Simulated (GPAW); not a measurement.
# HgS (Cinnabar): G0W0 on several meshes in GPAW

How does the mesh move the gap of HgS (Cinnabar)?

Main program and level: GPAW 26.7.0; PBE and many-body steps on it, plane waves.

## (1) Set-up

It takes space group P3_221 (No. 154, trigonal). Conventional cell: a = 4.145 Å, b = 4.145 Å, c = 9.496 Å, α = 90.00°, β = 90.00°, γ = 120.00°. Hg has 2 S at 2.37 Å nearest. Nearest to S lie 2 Hg at 2.37 Å. Farther neighbours and most contacts between anions are not listed.

Structure file:

```xyz
6
Lattice="4.1450 0.0000 0.0000 -2.0725 3.5897 0.0000 0.0000 0.0000 9.4960" Properties=species:S:1:pos:R:3 pbc="T T T"
Hg    2.9836    0.0000    6.3307
Hg   -1.4918    2.5838    3.1653
Hg    0.5807    1.0058    0.0000
S     2.0265    0.0000    1.5827
S    -1.0132    1.7550    7.9133
S     1.0593    1.8347    4.7480
```

The cell and positions come from the Crystallography Open Database and are kept as given unless a step says otherwise. Spin-orbit coupling is left out unless a step names it.

## (2) Empty states on the mesh, 3×3×2 mesh, 330 bands

This step: GPAW 26.7.0; DFT, PBE, plane waves, PAW.

The sums over transitions need many empty states on a uniform mesh; this step solves for them.

File run.py:

```python
import json
import numpy as np
from gpaw.mpi import world
from gpaw import GPAW

calc = GPAW('gs.gpw').fixed_density(kpts={'size': (3, 3, 2), 'gamma': True},
    parallel={'domain': 1, 'band': 1},
    txt='nscf.txt')
calc.diagonalize_full_hamiltonian(nbands=330)
calc.write('full.gpw', mode='all')
res = {}
kpts = calc.get_ibz_k_points()
res['kpts'] = kpts
res['eigenvalues'] = [calc.get_eigenvalues(kpt=k) for k in range(len(kpts))]
res['n_electrons'] = calc.get_number_of_electrons()

if world.rank == 0:
    with open('result.json', 'w') as f:
        json.dump(res, f, default=lambda x: x.tolist())
```

The run is started by

```bash
$ mpirun -n 4 gpaw python run.py
```

Numbers of over 12 decimals in the logs are rounded to 6 here.

Output:

```text
Diagonalizing LCAO Hamiltonian
Converting LCAO to pw mode
convergence criteria:
- Maximum integral of absolute [eigenst]ate change: 4e-08 eV^2 / valence electron
maximum number of iterations: 100

SCF iterations
|iter     |     time |      energy | eigst |  dens |
|iter:   1|  |             | +0.46 |       |
|iter:   2|  |             | -0.66 |       |
|iter:   3|  |             | -1.73 |       |
[...]
|iter:  12|  |             | -6.92 |       |
|iter:  13|  |             | -7.39 |       |
|iter:  14|  |             | -7.87c|       |
SCF steps: 14
  __  _  _
 | _ |_)|_||  |
 |__||  | ||/\| - 26.7.0

Input parameters:
  mode=PW(ecut=450.000000),
  convergence={'density': 1e-06, 'bands': -3},
  gpts=array([21, 21, 48]),
  kpts=MonkhorstPack(size=(3, 3, 2), gamma=True),
  maxiter=100,
  nbands=45,
  occupations=Occupations(name='fermi-dirac', width=0.001, fixmagmom=False),
  parallel={'domain': 1, 'band': 1},
  xc=XC(name='PBE')
Matrix size: 3056x3056
# Writing to full.gpw (mode='all')
  [... matrices ...]

timing:  # [seconds]
  Total: 35.792  # ━━━━━━━━━━━━━━━━━━━━━━━━━━━━━━━━━━━━━━━━━━━━━━━━━━━━━━━━━━
```

It took 45 s on 4 MPI ranks of Intel Xeon Platinum 8375C at 2.90GHz (Ice Lake), shared host; peak memory 3.8 GiB.

This step gave:

```
gap                                                           : 1.470 eV
k of the valence top                                          : 0, 0, 0
k of the conduction bottom                                    : 0, 0, 0
least direct gap                                              : 1.470 eV
k points computed                                             : 8
lowest point of the top converged band, above the valence top : 86.2989 eV
```

On this mesh the gap is 1.470 eV.

## (3) 3×3×2

Now the one-shot GW correction: screening in the RPA, then the self-energy of the levels asked for.

This step: G0W0 on PBE, plane waves, PAW.

File run.py:

```python
import json
import numpy as np
from gpaw.mpi import world
from gpaw.response.g0w0 import G0W0

gw = G0W0('full.gpw',
    filename='gw',
    kpts=[0],
    bands=(34, 38),
    ecut=60,
    nbands=149,
    integrate_gamma='WS',
    ppa=True)
gw.calculate()
res = {mode: {k: v for k, v in r.items() if k != 'sigma_eskwn'}
       for mode, r in gw.all_results.items()}

if world.rank == 0:
    with open('result.json', 'w') as f:
        json.dump(res, f, default=lambda x: x.tolist())
```

The run is started by

```bash
$ mpirun -n 4 gpaw python run.py
```

Output:

```text
Using integrator: PointIntegrator
FrequencyGridDescriptor(from 0.000+0.000j to 0.000+27.211j eV, 2 points)
Nonperiodic BCs:  [False False False]
Using integrator: PointIntegrator
FrequencyGridDescriptor(from 0.000+0.000j to 0.000+27.211j eV, 2 points)
Nonperiodic BCs:  [False False False]
  ___  _ _ _
 |   || | | |
 | | || | | |
 |__ ||_____|
 |___|

BZ k-points: Symmetries present (total): 2

  [... matrices ...]
18 k-points: 3 x 3 x 2 Monkhorst-Pack grid + [0.000000,0.000000,1/4]
8 k-points in the irreducible part of the Brillouin zone
       k-points in crystal coordinates                weights
   0:     0.00000000    0.00000000    0.00000000          1/18
   1:     0.00000000    0.00000000    0.50000000          1/18
   2:     0.33333333   -0.33333333    0.00000000          2/18
   3:     0.33333333   -0.33333333    0.50000000          2/18
   4:     0.33333333    0.00000000    0.00000000          4/18
   5:     0.33333333    0.00000000    0.50000000          4/18
   6:     0.33333333    0.33333333    0.00000000          2/18
   7:     0.33333333    0.33333333    0.50000000          2/18

Distributing spins, k-points and bands (1 x 1 x 4) over 4 processes
Number of blocks: 1

Quasi particle states:
k-points (IBZ indices): [0]
Band range: (34, 38)
  [... matrices ...]
Computational parameters:
Plane wave cut-off: 60 eV
Number of bands: 149
Coulomb cutoff: None
Broadening: 0.1 eV

fxc modes: GW
Kernel: RPA
Using Godby-Needs plasmon-pole approximation:
  Fitting energy: i*E0, E0 = 1.000 Hartree
Summing all q:

Calculating screened Coulomb potential
No Coulomb truncation
FrequencyGridDescriptor(from 0.000+0.000j to 0.000+27.211j eV, 2 points)
Removing empty qpoint cache files...

Calculating chi0 body with:
    Ground state adapter containing:
    Number of spins: 1
    Number of kpoints: 18
    Number of irreducible kpoints: 8
    Number of completely occupied states: 36
    Number of partially occupied states: 36
    Occupied states memory: 11.6279296875 M / cpu

    Linear response parametrization:
    q_c: [0.0, 0.0, 0.0]
    Number of frequency points: 2
    Planewave cutoff: 60.0
    Number of bands: 149
    Number of planewaves: 149
    Broadening (eta): 1e-06
    comm.size: 4
    kncomm.size: 4
    blockcomm.size: 1

    Memory estimate of potentially large arrays:
        chi0_wGG: 0.677521 M / cpu
Integrating chi0 body.

Symmetries of q_c:
    Direct symmetries (Uq -> q): 2
    Indirect symmetries (TUq -> q): 2
In total 4 allowed symmetries.

  [... matrices ...]
8 groups of equivalent kpoints. 55.555556% reduction.

Integral kind: response function
Integrating chi0 head and wings.

Symmetries of q_c:
    Direct symmetries (Uq -> q): 2
    Indirect symmetries (TUq -> q): 2
In total 4 allowed symmetries.

  [... matrices ...]
8 groups of equivalent kpoints. 55.555556% reduction.

Integral kind: response function wings

Calculating chi0 body with:
    Ground state adapter containing:
    Number of spins: 1
    Number of kpoints: 18
    Number of irreducible kpoints: 8
    Number of completely occupied states: 36
    Number of partially occupied states: 36
    Occupied states memory: 11.6279296875 M / cpu

[... the further q-points ...]

Results:
f:      Occupation numbers
eps:     KS-eigenvalues [eV]
vxc:     KS vxc [eV]
exx:     Exact exchange [eV]
sigma:   Self-energies [eV]
dsigma:  Self-energy derivatives
Z:       Renormalization factors
qp:      QP-energies [eV]

k-point 0 (0): (0.000, 0.000, 0.000)                GW
band       f     eps     vxc     exx   sigma  dsigma       Z      qp
                                                                   GW
  34   1.000   4.734 -17.884 -20.786   2.735  -0.276   0.784   4.603
  35   1.000   4.734 -17.884 -20.786   2.735  -0.276   0.784   4.603
  36   0.000   6.205 -18.389 -15.208  -2.287  -0.247   0.802   6.921
  37   0.000   8.138 -13.668  -9.554  -3.408  -0.232   0.812   8.710
```

It took 45 s on 4 MPI ranks; peak memory 1.6 GiB.

This step gave:

- G0W0 gap on the points computed: 2.318 eV
- least direct G0W0 gap on the computed points: 2.318 eV
- Z at the valence top: 0.7840
- Z at the conduction bottom: 0.8020
- starting gap on the mesh: 1.470 eV
- k of the valence top: 0, 0, 0
- k of the conduction bottom: 0, 0, 0

The gap on the mesh goes from 1.47 eV to 2.32 eV, a correction of +0.85 eV.

## (4) Empty states on the mesh, 3×3×1 mesh, 159 bands

This step: DFT, PBE, plane waves, PAW.

File run.py:

```python
import json
import numpy as np
from gpaw.mpi import world
from gpaw import GPAW

calc = GPAW('gs.gpw').fixed_density(kpts={'size': (3, 3, 1), 'gamma': True},
    nbands=185,
    convergence={'bands': 159},
    txt='nscf.txt')
calc.write('full.gpw', mode='all')
res = {}
kpts = calc.get_ibz_k_points()
res['kpts'] = kpts
res['eigenvalues'] = [calc.get_eigenvalues(kpt=k) for k in range(len(kpts))]
res['n_electrons'] = calc.get_number_of_electrons()

if world.rank == 0:
    with open('result.json', 'w') as f:
        json.dump(res, f, default=lambda x: x.tolist())
```

The run is started by

```bash
$ mpirun -n 4 gpaw python run.py
```

Output:

```text
Diagonalizing LCAO Hamiltonian
Converting LCAO to pw mode
convergence criteria:
- Maximum integral of absolute [eigenst]ate change: 4e-08 eV^2 / valence electron
maximum number of iterations: 100

SCF iterations
|iter     |     time |      energy | eigst |  dens |
|iter:   1|  |             | +3.72 |       |
|iter:   2|  |             | +2.45 |       |
|iter:   3|  |             | +1.31 |       |
[...]
|iter:  12|  |             | -6.74 |       |
|iter:  13|  |             | -7.04 |       |
|iter:  14|  |             | -7.65c|       |
SCF steps: 14
  __  _  _
 | _ |_)|_||  |
 |__||  | ||/\| - 26.7.0

Input parameters:
  mode=PW(ecut=450.000000),
  convergence={'bands': 159},
  gpts=array([21, 21, 48]),
  kpts=MonkhorstPack(size=(3, 3, 1), gamma=True),
  maxiter=100,
  nbands=185,
  occupations=Occupations(name='fermi-dirac', width=0.001, fixmagmom=False),
  parallel={},
  xc=XC(name='PBE')
# Writing to full.gpw (mode='all')
  [... matrices ...]

timing:  # [seconds]
  Total: 0.048  # ━━━━━━━━━━━━━━━━━━━━━━━━━━━━━━━━━━━━━━━━━━━━━━━━━━━━━━━━━━━
```

The job ended after 16 s (4 MPI ranks; peak memory 0.96 GiB; 62 s of CPU time).

This step gave:

| Quantity | Value |
| --- | --- |
| gap | 1.470 eV |
| k of the valence top | 0, 0, 0 |
| k of the conduction bottom | 0, 0, 0 |
| least direct gap | 1.470 eV |
| k points computed | 4 |
| lowest point of the top converged band, above the valence top | 45.77 eV |

On this mesh the gap is 1.470 eV.

## (5) 3×3×1

This step: G0W0 on PBE, plane waves, PAW.

File run.py:

```python
import json
import numpy as np
from gpaw.mpi import world
from gpaw.response.g0w0 import G0W0

gw = G0W0('full.gpw',
    filename='gw',
    kpts=[0],
    bands=(34, 38),
    ecut=60,
    nbands=149,
    integrate_gamma='WS',
    ppa=True)
gw.calculate()
res = {mode: {k: v for k, v in r.items() if k != 'sigma_eskwn'}
       for mode, r in gw.all_results.items()}

if world.rank == 0:
    with open('result.json', 'w') as f:
        json.dump(res, f, default=lambda x: x.tolist())
```

The run is started by

```bash
$ mpirun -n 4 gpaw python run.py
```

Output:

```text
Using integrator: PointIntegrator
FrequencyGridDescriptor(from 0.000+0.000j to 0.000+27.211j eV, 2 points)
Nonperiodic BCs:  [False False False]
Using integrator: PointIntegrator
FrequencyGridDescriptor(from 0.000+0.000j to 0.000+27.211j eV, 2 points)
Nonperiodic BCs:  [False False False]
  ___  _ _ _
 |   || | | |
 | | || | | |
 |__ ||_____|
 |___|

BZ k-points: Symmetries present (total): 2

  [... matrices ...]
9 k-points: 3 x 3 x 1 Monkhorst-Pack grid
4 k-points in the irreducible part of the Brillouin zone
       k-points in crystal coordinates                weights
   0:     0.00000000    0.00000000    0.00000000          1/9
   1:     0.33333333   -0.33333333    0.00000000          2/9
   2:     0.33333333    0.00000000    0.00000000          4/9
   3:     0.33333333    0.33333333    0.00000000          2/9

Distributing spins, k-points and bands (1 x 1 x 4) over 4 processes
Number of blocks: 1

Quasi particle states:
k-points (IBZ indices): [0]
Band range: (34, 38)
  [... matrices ...]
Computational parameters:
Plane wave cut-off: 60 eV
Number of bands: 149
Coulomb cutoff: None
Broadening: 0.1 eV

fxc modes: GW
Kernel: RPA
Using Godby-Needs plasmon-pole approximation:
  Fitting energy: i*E0, E0 = 1.000 Hartree
Summing all q:

Calculating screened Coulomb potential
No Coulomb truncation
FrequencyGridDescriptor(from 0.000+0.000j to 0.000+27.211j eV, 2 points)
Removing empty qpoint cache files...

Calculating chi0 body with:
    Ground state adapter containing:
    Number of spins: 1
    Number of kpoints: 9
    Number of irreducible kpoints: 4
    Number of completely occupied states: 36
    Number of partially occupied states: 36
    Occupied states memory: 11.6279296875 M / cpu

    Linear response parametrization:
    q_c: [0.0, 0.0, 0.0]
    Number of frequency points: 2
    Planewave cutoff: 60.0
    Number of bands: 149
    Number of planewaves: 149
    Broadening (eta): 1e-06
    comm.size: 4
    kncomm.size: 4
    blockcomm.size: 1

    Memory estimate of potentially large arrays:
        chi0_wGG: 0.677521 M / cpu
Integrating chi0 body.

Symmetries of q_c:
    Direct symmetries (Uq -> q): 2
    Indirect symmetries (TUq -> q): 2
In total 4 allowed symmetries.

  [... matrices ...]
4 groups of equivalent kpoints. 55.555556% reduction.

Integral kind: response function
Integrating chi0 head and wings.

Symmetries of q_c:
    Direct symmetries (Uq -> q): 2
    Indirect symmetries (TUq -> q): 2
In total 4 allowed symmetries.

  [... matrices ...]
4 groups of equivalent kpoints. 55.555556% reduction.

Integral kind: response function wings

Calculating chi0 body with:
    Ground state adapter containing:
    Number of spins: 1
    Number of kpoints: 9
    Number of irreducible kpoints: 4
    Number of completely occupied states: 36
    Number of partially occupied states: 36
    Occupied states memory: 11.6279296875 M / cpu

[... the further q-points ...]

Results:
f:      Occupation numbers
eps:     KS-eigenvalues [eV]
vxc:     KS vxc [eV]
exx:     Exact exchange [eV]
sigma:   Self-energies [eV]
dsigma:  Self-energy derivatives
Z:       Renormalization factors
qp:      QP-energies [eV]

k-point 0 (0): (0.000, 0.000, 0.000)                GW
band       f     eps     vxc     exx   sigma  dsigma       Z      qp
                                                                   GW
  34   1.000   4.734 -17.884 -20.795   2.745  -0.277   0.783   4.605
  35   1.000   4.734 -17.884 -20.795   2.745  -0.277   0.783   4.605
  36   0.000   6.205 -18.389 -15.090  -2.402  -0.250   0.800   6.922
  37   0.000   8.138 -13.668  -9.582  -3.392  -0.232   0.812   8.701
```

Run time: 18 s. Hardware: 4 MPI ranks; peak memory 1.5 GiB.

This step gave:

* G0W0 gap on the points computed: 2.317 eV
* least direct G0W0 gap on the computed points: 2.317 eV
* Z at the valence top: 0.7834
* Z at the conduction bottom: 0.8001
* starting gap on the mesh: 1.470 eV
* k of the valence top: 0, 0, 0
* k of the conduction bottom: 0, 0, 0

Against G0W0 in GPAW (3×3×2 mesh, 149 bands, screening to 60 eV, Godby-Needs plasmon pole), the gap moves by −0.0005 eV.

## (6) Side by side

Times are wall times on 4 MPI ranks of Intel Xeon Platinum 8375C at 2.90GHz (Ice Lake), shared host, good to a factor of about two.

| run | mesh | bands | screening cutoff (eV) | DFT gap (eV) | gap on the mesh (eV) | direct (eV) | time |
| --- | --- | --- | --- | --- | --- | --- | --- |
| 3×3×2 | 3×3×2 | 149 | 60 | 1.470 | 2.318 | 2.318 | 45 s |
| 3×3×1 | 3×3×1 | 149 | 60 | 1.470 | 2.317 | 2.317 | 18 s |

## (7) Outcome

- 3×3×2: 2.318 eV
- 3×3×1: 2.317 eV
- known limits: not at the basis limit; no spin-orbit coupling; coarse k mesh

**Reading.** 3×3×1: no change against 3×3×2. Bands and cutoff are finite, so the gap is not at the basis limit. The miss can reach some tenths of an eV and take either sign; the mesh is an error of its own. These stock PAW sets were not made for GW. In the G0W0 runs levels were corrected at 1 k point alone, so a gap called «on the mesh» is the least over those, and an edge elsewhere would be missed. The 3×3×2 mesh is coarse for this cell, which bears on the long-range parts of exchange and screening. The many-body steps are scalar-relativistic: spin-orbit coupling is not in them.

[Paths, hosts, dates, memory and timing lines, banners, echoed tables and standing remarks are left out of the program output.]

[Logs are printed without paths, hosts, clocks, repeated set-up lines and the standing remarks that a program may print on its own settings, such as how far it seeks lower states.]

[Runs of the session that timed out or met a known fault of the program may be left out.]

[Hosts, paths, dates, database ids (printed as entryN), source tags and the programs' standing remarks are cut or masked in the printed files.]
